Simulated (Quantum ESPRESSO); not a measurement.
Computed results, one entry a study.

```cif
data_nabi
_symmetry_space_group_name_H-M 'P4/mmm'
_symmetry_Int_Tables_number 123
_cell_length_a 3.3602
_cell_length_b 3.3602
_cell_length_c 4.7126
_cell_angle_alpha 90.000
_cell_angle_beta 90.000
_cell_angle_gamma 90.000
_cell_volume 53.21
loop_
_atom_site_label
_atom_site_type_symbol
_atom_site_symmetry_multiplicity
_atom_site_Wyckoff_symbol
_atom_site_fract_x
_atom_site_fract_y
_atom_site_fract_z
_atom_site_occupancy
Na1 Na 1 d 0.50000 0.50000 0.50000 1
Bi1 Bi 1 a 0.00000 0.00000 0.00000 1
_calc_subject 'NaBi (P4/mmm): zone-centre phonons'
_calc_method 'DFT LDA, scalar-relativistic, plane waves, PseudoDojo norm-conserving pseudopotentials'
_calc_program 'Quantum ESPRESSO 7.5'
_calc_settings_of_one_run 'cutoff 88 Ry, 10×10×6 k-mesh, Marzari-Vanderbilt occupations, smearing width 0.02 Ry, response threshold 1.00e-18, q point (0, 0, 0)'
_calc_notes 'Spin-orbit coupling is left out, which can matter for the heavy elements here. In a metal the frequencies hang on the k mesh and the smearing, most of all near Kohn anomalies. The structure comes from a database and need not be the phase that is stable at ambient conditions.'
_calc_space_group_after_relaxation 'P4/mmm'
_calc_volume_per_atom '26.6 Å³'
_calc_highest_optical_zone_centre_mode_no_lo_to_term '167.6 cm⁻¹'
_calc_lowest_optical_zone_centre_mode '108.8 cm⁻¹'
_calc_imaginary_optical_modes_at_the_zone_centre_no_q_mesh_in_this_session 'none'
```

Wall times in the study that this comes from, which may hold more runs than are used here (LDA, NaBi, 2 atoms), on shared hosts:

| program | run | k-mesh | cutoff | hardware | runs | wall time |
| --- | --- | --- | --- | --- | --- | --- |
| Quantum ESPRESSO's pw.x | SCF | 6×6×4 | 88 Ry | 4 MPI ranks of Arm Neoverse V1 | 1 | 6.4 s |
| Quantum ESPRESSO's pw.x | cell relaxation | 10×10×6 | 106 Ry | 4 MPI ranks of Arm Neoverse V1 | 1 | 5.2 min |
| Quantum ESPRESSO's pw.x | SCF | 10×10×6 | 88 Ry | 4 MPI ranks of Arm Neoverse V1 | 1 | 21 s |
| Quantum ESPRESSO's ph.x | phonons by linear response | 10×10×6 | 88 Ry | 4 MPI ranks of Arm Neoverse V1 | 1 | 6.2 min |
| Quantum ESPRESSO's dynmat.x | zone-centre modes, IR and Raman | 10×10×6 | 88 Ry | 1 thread of Arm Neoverse V1 | 3 | 0.45 s each |

Each time is that of one step. Some steps read the files of earlier runs, which need not all be listed here.

[Host names and launcher messages were left out of these logs when they were recorded.]

[Logs are printed without paths, hosts, clocks, repeated set-up lines and the standing remarks that a program may print on its own settings, such as how far it seeks lower states.]

[Hosts, paths, dates, database ids (printed as entryN), source tags and the programs' standing remarks are cut or masked in the printed files.]
